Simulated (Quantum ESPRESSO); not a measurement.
# RbMnF3: parallel moments in the primitive cell, part 2 of 2

Aim: the moments that RbMnF3 holds when they start parallel.

Quantum ESPRESSO 7.5; PBE with U = 4 eV on Mn d (ortho-atomic projectors); plane waves with GBRV 1.5 PBE potentials, no spin-orbit coupling.

So far: The structure; Run 1, typed as ferro +; Run 2 (no spin polarisation).

## (4) An input with a fault

As a test, an input with a fault in it is run.

pw.in reads:

```
&CONTROL
  calculation = 'scf'
  prefix = 'pwscf'
  outdir = './tmp'
  pseudo_dir = './pseudo'
  disk_io = 'nowf'
/
&SYSTEM
  ibrav = 0
  nat = 5
  ntyp = 3
  ecutwfc = 30
  ecutrho = 210
  nbnd = 34
  occupations = 'smearing'
  smearing = 'gaussian'
  degauss = 0.00734986
  nspin = 2
  starting_magnetization(1) = 0
  starting_magnetization(2) = 0.3
  starting_magnetization(3) = 0
/
&ELECTRONS
  conv_thr = 5d-07
  electron_maxstep = 100
  mixing_beta = 0.003
  mixing_ndim = 1
/
ATOMIC_SPECIES
Rb     85.4678 rb_pbe_v1.uspp.F.UPF
Mn     54.9380 mn_pbe_v1.5.uspp.F.UPF
F      18.9984 f_pbe_v1.4.uspp.F.UPF
CELL_PARAMETERS angstrom
   4.2324721400    0.0000000000    0.0000000000
   0.0000000000    4.2324721400    0.0000000000
   0.0000000000    0.0000000000    4.2324721400
ATOMIC_POSITIONS crystal
Rb      0.0000000000    0.0000000000    0.0000000000
Mn      0.5000000000    0.5000000000    0.5000000000
F       0.5000000000    0.0000000000    0.5000000000
F       0.5000000000    0.5000000000    0.0000000000
F       0.0000000000    0.5000000000    0.5000000000
K_POINTS automatic
6 6 6 0 0 0
HUBBARD {ortho-atomic}
U Mn-3d 4.0000
```

Launch:

```
> OMP_NUM_THREADS=1 mpirun -n 2 pw.x -nk 2 -in pw.in > pw.out
```

Output:

```text
     [... lines left out ...]
Program PWSCF v.7.5 starts
     [... lines left out ...]
     number of atoms/cell      =            5
     [... lines left out ...]
     number of electrons       =        45.00
     number of Kohn-Sham states=           34
     kinetic-energy cutoff     =      30.0000  Ry
     charge density cutoff     =     210.0000  Ry
     scf convergence threshold =      5.0E-07
     [... lines left out ...]
     48 Sym. Ops., with inversion, found
     [... lines left out ...]
     number of k points=    20  Gaussian smearing, width (Ry)=  0.0073
     [... lines left out ...]
     iteration #100     ecut=    30.00 Ry     beta= 0.00
     [... lines left out ...]
     estimated scf accuracy    <       0.00117161 Ry
     total magnetization       =     5.00 Bohr mag/cell
     absolute magnetization    =     5.01 Bohr mag/cell
     [... lines left out ...]
     convergence NOT achieved after 100 iterations: stopping
[key lines of the parts left out:]
total energy              =    -410.57889541 Ry
```

It took 2 min on 2 MPI ranks of Arm Neoverse V2, shared host; peak memory 0.26 GiB.

Residual by cycle:

cycle, log10 residual and a bar from the least value:
```
        1        0.7 ##############################
       10       -1.0 #########
       19       -1.1 ########
       28       -1.3 ######
       37       -1.3 #####
       46       -1.4 #####
       55       -1.5 ####
       64       -1.6 ###
       73       -1.6 ##
       82       -1.7 #
       91       -1.7 #
      100       -1.8
```

No converged result was reached; the numbers in the log don't describe the system.

After 100 cycles the residual stands at 0.016, against 0.038 at cycle 51 and a least value of 0.016. The cap of 100 cycles in the input ended the loop.

The fault put into the input: mixing far too weak.

## (5) Energies of the orders

An order is kept where moments of 0.15 μB or more survive with the typed signs; meshes match where a doubled cell samples the same k points as the first cell.

Orders:

```
               start    final state  typed order kept  energy over the lowest (meV a seeded atom)  largest site moment (μB)  net moment (μB a cell of the first run)  mesh matched  CPU time (s)
             ferro +  ferromagnetic               yes                                           0                     4.257                                        5           yes          29.6
no spin polarisation   non-magnetic                 -                                        4859                         0                                        0           yes         14.63
```

## (6) The lowest state again, with its states saved

pw.in: that of step 4 with these lines changed.

```diff
@@ -5,3 +5,3 @@
   pseudo_dir = './pseudo'
-  disk_io = 'nowf'
+  disk_io = 'low'
 /
@@ -9,2 +9,3 @@
   ibrav = 0
+  celldm(1) = 8
   nat = 5
@@ -13,3 +14,3 @@
   ecutrho = 210
-  nbnd = 34
+  nbnd = 38
   occupations = 'smearing'
@@ -24,5 +25,4 @@
   conv_thr = 5d-07
-  electron_maxstep = 100
-  mixing_beta = 0.003
-  mixing_ndim = 1
+  electron_maxstep = 150
+  mixing_beta = 0.3
 /
@@ -32,6 +32,6 @@
 F      18.9984 f_pbe_v1.4.uspp.F.UPF
-CELL_PARAMETERS angstrom
-   4.2324721400    0.0000000000    0.0000000000
-   0.0000000000    4.2324721400    0.0000000000
-   0.0000000000    0.0000000000    4.2324721400
+CELL_PARAMETERS alat
+   0.9997766468386    0.0000000000000    0.0000000000000
+   0.0000000000000    0.9997766468386    0.0000000000000
+   0.0000000000000    0.0000000000000    0.9997766468386
 ATOMIC_POSITIONS crystal
```

Output:

```text
     [... lines left out ...]
Program PWSCF v.7.5 starts
     [... lines left out ...]
     number of atoms/cell      =            5
     [... lines left out ...]
     number of electrons       =        45.00
     number of Kohn-Sham states=           38
     kinetic-energy cutoff     =      30.0000  Ry
     charge density cutoff     =     210.0000  Ry
     scf convergence threshold =      5.0E-07
     [... lines left out ...]
     48 Sym. Ops., with inversion, found
     [... lines left out ...]
     number of k points=    20  Gaussian smearing, width (Ry)=  0.0073
     [... lines left out ...]
     iteration #  8     ecut=    30.00 Ry     beta= 0.30
     [... lines left out ...]
     Magnetic moment per site  (integrated on atomic sphere of radius R)
     atom   1 (R=0.292)  charge=  7.3513  magn=  0.0007
     atom   2 (R=0.206)  charge= 12.3696  magn=  4.2572
     atom   3 (R=0.206)  charge=  6.7246  magn=  0.0522
     atom   4 (R=0.206)  charge=  6.7246  magn=  0.0522
     atom   5 (R=0.206)  charge=  6.7246  magn=  0.0522
     [... lines left out ...]
     Tr[ns(  2)] (up, down, total) =   4.98402  0.20333  5.18735
     [... lines left out ...]
     the Fermi energy is     7.1442 ev
!    total energy              =    -410.57905191 Ry
     estimated scf accuracy    <       0.00000046 Ry
     smearing contrib. (-TS)   =      -0.00000000 Ry
     [... lines left out ...]
     total magnetization       =     5.00 Bohr mag/cell
     absolute magnetization    =     5.01 Bohr mag/cell
     convergence has been achieved in   8 iterations
```

Elapsed: 15 s, on 2 MPI ranks; peak memory 0.27 GiB.

Read from the output:

```
smearing term TS       : 5.52e-27 eV
magnetization          : 5 μB
absolute magnetization : 5.007 μB
final state            : ferromagnetic
largest moment         : 4.257 μB
```

## (7) Projections on atomic orbitals

projwfc.x projects the saved states on orthogonalised atomic orbitals of the pseudopotential files.

Output:

```text
[banner, memory and clock lines left out]
Program PROJWFC v.7.5 starts

     [... lines left out ...]
     IMPORTANT: XC functional enforced from input :
     Exchange-correlation= PBE
                           (   1   4   3   4   0   0   0)
     Any further DFT definition will be discarded
     Please, verify this is what you really want

     G-vector sticks info

     Check: negative core charge=   -0.000019

     negative rho (up, down):  3.659E-02 3.769E-02

     Gaussian broadening (read from input): ngauss,degauss=   0    0.010000

     Calling projwave ....

  Problem Sizes
  natomwfc =           35
  nbnd     =           38
  nkstot   =           40
  npwx     =         1452
  nkb      =           60

     Atomic states used for projection
     (read from pseudopotential files):

     state #   1: atom   1 (Rb ), wfc  1 (l=0 m= 1)
     state #   2: atom   1 (Rb ), wfc  2 (l=1 m= 1)
     state #   3: atom   1 (Rb ), wfc  2 (l=1 m= 2)
     state #   4: atom   1 (Rb ), wfc  2 (l=1 m= 3)
     state #   5: atom   1 (Rb ), wfc  3 (l=0 m= 1)
     state #   6: atom   1 (Rb ), wfc  4 (l=2 m= 1)
     state #   7: atom   1 (Rb ), wfc  4 (l=2 m= 2)
     state #   8: atom   1 (Rb ), wfc  4 (l=2 m= 3)
     state #   9: atom   1 (Rb ), wfc  4 (l=2 m= 4)
     state #  10: atom   1 (Rb ), wfc  4 (l=2 m= 5)
     state #  11: atom   2 (Mn ), wfc  1 (l=0 m= 1)
     state #  12: atom   2 (Mn ), wfc  2 (l=1 m= 1)
     state #  13: atom   2 (Mn ), wfc  2 (l=1 m= 2)
     state #  14: atom   2 (Mn ), wfc  2 (l=1 m= 3)
     state #  15: atom   2 (Mn ), wfc  3 (l=0 m= 1)
     state #  16: atom   2 (Mn ), wfc  4 (l=2 m= 1)
     state #  17: atom   2 (Mn ), wfc  4 (l=2 m= 2)
     state #  18: atom   2 (Mn ), wfc  4 (l=2 m= 3)
     state #  19: atom   2 (Mn ), wfc  4 (l=2 m= 4)
     state #  20: atom   2 (Mn ), wfc  4 (l=2 m= 5)
     state #  21: atom   2 (Mn ), wfc  5 (l=1 m= 1)
     state #  22: atom   2 (Mn ), wfc  5 (l=1 m= 2)
     state #  23: atom   2 (Mn ), wfc  5 (l=1 m= 3)
     state #  24: atom   3 (F  ), wfc  1 (l=0 m= 1)
     state #  25: atom   3 (F  ), wfc  2 (l=1 m= 1)
     state #  26: atom   3 (F  ), wfc  2 (l=1 m= 2)
     state #  27: atom   3 (F  ), wfc  2 (l=1 m= 3)
     state #  28: atom   4 (F  ), wfc  1 (l=0 m= 1)
     state #  29: atom   4 (F  ), wfc  2 (l=1 m= 1)
     state #  30: atom   4 (F  ), wfc  2 (l=1 m= 2)
     state #  31: atom   4 (F  ), wfc  2 (l=1 m= 3)
     state #  32: atom   5 (F  ), wfc  1 (l=0 m= 1)
     state #  33: atom   5 (F  ), wfc  2 (l=1 m= 1)
     state #  34: atom   5 (F  ), wfc  2 (l=1 m= 2)
     state #  35: atom   5 (F  ), wfc  2 (l=1 m= 3)

 [... projections of the bands left out ...]

Lowdin Charges:

     Atom #   1: total charge =   8.6441, s =  2.0148, p =  5.8876, d =  0.7417,
                 spin up      =   4.3233, s =  1.0068,
                 spin up      =   4.3233, p =  2.9443, pz=  0.9814, px=  0.9814, py=  0.9814,
                 spin up      =   4.3233, d =  0.3722, dz2=  0.0746, dxz=  0.0743, dyz=  0.0743, dx2-y2=  0.0746, dxy=  0.0743,
                 spin down    =   4.3209, s =  1.0080,
                 spin down    =   4.3209, p =  2.9434, pz=  0.9811, px=  0.9811, py=  0.9811,
                 spin down    =   4.3209, d =  0.3695, dz2=  0.0756, dxz=  0.0728, dyz=  0.0728, dx2-y2=  0.0756, dxy=  0.0728,
                 polarization =   0.0024, s = -0.0012, p =  0.0009, d =  0.0027,
     Atom #   2: total charge =  14.2305, s =  2.2372, p =  6.8059, d =  5.1874,
                 spin up      =   9.5363, s =  1.1346,
                 spin up      =   9.5363, p =  3.4177, pz=  1.1392, px=  1.1392, py=  1.1392,
                 spin up      =   9.5363, d =  4.9840, dz2=  0.9944, dxz=  0.9984, dyz=  0.9984, dx2-y2=  0.9944, dxy=  0.9984,
                 spin down    =   4.6941, s =  1.1026,
                 spin down    =   4.6941, p =  3.3882, pz=  1.1294, px=  1.1294, py=  1.1294,
                 spin down    =   4.6941, d =  0.2033, dz2=  0.0682, dxz=  0.0223, dyz=  0.0223, dx2-y2=  0.0682, dxy=  0.0223,
                 polarization =   4.8422, s =  0.0320, p =  0.0295, d =  4.7807,
     Atom #   3: total charge =   7.3562, s =  1.7891, p =  5.5671, d =  0.0000,
                 spin up      =   3.7028, s =  0.8994,
                 spin up      =   3.7028, p =  2.8034, pz=  0.9530, px=  0.9530, py=  0.8974,
                 spin up      =   3.7028, d =  0.0000, dz2=  0.0000, dxz=  0.0000, dyz=  0.0000, dx2-y2=  0.0000, dxy=  0.0000,
                 spin down    =   3.6534, s =  0.8898,
                 spin down    =   3.6534, p =  2.7637, pz=  0.9417, px=  0.9417, py=  0.8803,
                 spin down    =   3.6534, d =  0.0000, dz2=  0.0000, dxz=  0.0000, dyz=  0.0000, dx2-y2=  0.0000, dxy=  0.0000,
                 polarization =   0.0493, s =  0.0096, p =  0.0397, d =  0.0000,
     Atom #   4: total charge =   7.3562, s =  1.7891, p =  5.5671, d =  0.0000,
                 spin up      =   3.7028, s =  0.8994,
                 spin up      =   3.7028, p =  2.8034, pz=  0.8974, px=  0.9530, py=  0.9530,
                 spin up      =   3.7028, d =  0.0000, dz2=  0.0000, dxz=  0.0000, dyz=  0.0000, dx2-y2=  0.0000, dxy=  0.0000,
                 spin down    =   3.6534, s =  0.8898,
                 spin down    =   3.6534, p =  2.7637, pz=  0.8803, px=  0.9417, py=  0.9417,
                 spin down    =   3.6534, d =  0.0000, dz2=  0.0000, dxz=  0.0000, dyz=  0.0000, dx2-y2=  0.0000, dxy=  0.0000,
                 polarization =   0.0493, s =  0.0096, p =  0.0397, d =  0.0000,
     Atom #   5: total charge =   7.3562, s =  1.7891, p =  5.5671, d =  0.0000,
                 spin up      =   3.7028, s =  0.8994,
                 spin up      =   3.7028, p =  2.8034, pz=  0.9530, px=  0.8974, py=  0.9530,
                 spin up      =   3.7028, d =  0.0000, dz2=  0.0000, dxz=  0.0000, dyz=  0.0000, dx2-y2=  0.0000, dxy=  0.0000,
                 spin down    =   3.6534, s =  0.8898,
                 spin down    =   3.6534, p =  2.7637, pz=  0.9417, px=  0.8803, py=  0.9417,
                 spin down    =   3.6534, d =  0.0000, dz2=  0.0000, dxz=  0.0000, dyz=  0.0000, dx2-y2=  0.0000, dxy=  0.0000,
                 polarization =   0.0493, s =  0.0096, p =  0.0397, d =  0.0000,
     Spilling Parameter:   0.0013
```

Wall time 1.4 s (2 MPI ranks); peak memory 0.08 GiB; 2.9 s of CPU time.

```
atom  moment in the sphere (μB)  Löwdin moment (μB)  Löwdin charge (e)
 Rb1                      0.001               0.002              8.644
 Mn2                      4.257               4.842             14.230
  F3                      0.052               0.049              7.356
  F4                      0.052               0.049              7.356
  F5                      0.052               0.049              7.356
```

## (8) Occupations of the corrected shells in the lowest state

Occupations of the Hubbard shells:

```
block  type  shell  spin  electrons             occupation numbers
    2    Mn     3d    up      4.984  0.994 0.994 0.998 0.998 0.998
    2    Mn     3d  down     0.2032  0.022 0.022 0.022 0.068 0.068
```

## (9) Outcome

| Property | Result |
| --- | --- |
| state found | ferromagnetic (from ferro +) |
| largest site moment | 4.26 μB |
| state without moments (under the same U) | 4859 meV a seeded atom higher |

**Reading.** Under a U the spinless run pays the Hubbard penalty of a partly filled shell, so its energy overstates what forming the moments gains. The largest moment reads 4.26 μB in the sphere and 4.84 μB by Löwdin projection; a site moment hangs on how space is shared out. No opposed start was run, so this says nothing of the order that the crystal takes. The smearing is not Fermi–Dirac, so its width is no temperature. The cutoff lies under the 40 Ry that these files are usually run at.

[Logs and program files are shortened in this print: banners, set-up blocks, solver, clock and traceback lines can be left out without a mark of their own.]

[Logs are printed without paths, hosts, clocks, repeated set-up lines and the standing remarks that a program may print on its own settings, such as how far it seeks lower states.]

[Hosts, paths, dates, database ids (printed as entryN), source tags and the programs' standing remarks are cut or masked in the printed files.]

[Where a cell is said to come from a database of computed structures, the database is the Materials Project.]
